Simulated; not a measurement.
## TaN (P-62m): energy less the reference against strain, fitted and tested on a withheld row

System: TaN (P-62m), 3 N and 3 Ta in the cell. From the study “TaN (P-62m) under uniaxial strain along c”.

Method: DFT PBEsol, scalar-relativistic, plane waves, PAW; PAW set soft_1. Settings shared by all rows: cutoff 420 eV, 9×9×12 k-mesh. Spin-orbit coupling is left out, which can matter for the heavy elements here. The PAW files were made for PBE; the program adapts parts of them to the functional of the run, but their partial waves stay those of PBE, an approximation that was not tested in this session. Only the zone centre was solved, so an instability at another wavevector cannot show here.

Stress is positive in compression; energies are extrapolated to zero smearing, and E0 is that at rest; the edges not held and the atoms are relaxed in each cell; all runs use 9×9×12 k points and Methfessel-Paxton smearing of 0.2 eV.

Results; the value marked ? is withheld:

```csv
strain (%),energy less the reference (meV/atom)
-4,38.10
-3,20.89
-2,9.03
-1,2.20
0,0.00
1,?
2,8.18
3,18.11
4,31.68
```

Fit the rows given and predict the energy less the reference at strain = 1 %.

**Law.** Counted from rest, the energy starts with the square of the strain, and a cubic term holds the first anharmonic part. In symbols, E = c2 x² + c3 x³, x in %, with energy less the reference in meV/atom.

**Fit.** Least squares on 7 rows gives c2 = 2.1761 and c3 = -0.05039.

```
strain (%)  computed     fit  computed − fit
        -4     38.10  38.043           0.057
        -3     20.89  20.945          -0.055
        -2      9.03   9.108          -0.078
        -1      2.20   2.226          -0.026
         2      8.18   8.301          -0.121
         3     18.11  18.224          -0.114
         4     31.68  31.593           0.087
```

The cubic term is negative, so stretching costs less than compression of the same size.

**Prediction.** At strain = 1 % the law predicts 2.126 meV/atom. The computed value is 2.07 meV/atom, 0.056 below the prediction. The row lies between fitted rows, so this is an interpolation. The miss is smaller than the rms residual of the fit, 0.083.

Measured cost of this study's runs, whether or not they are used above (PBEsol, TaN, 6 atoms, k-mesh 9×9×12, cutoff 420 eV), all on 8 threads of Arm Neoverse V2, shared host:

| run | runs | wall time |
| --- | --- | --- |
| cell relaxation | 10 | 8.7 to 31 s each |
| DFPT phonons | 9 | 63 to 67 s each |

[Logs are printed without paths, hosts, clocks, repeated set-up lines and the standing remarks that a program may print on its own settings, such as how far it seeks lower states.]

[Hosts, paths, dates, database ids (printed as entryN), source tags and the programs' standing remarks are cut or masked in the printed files.]
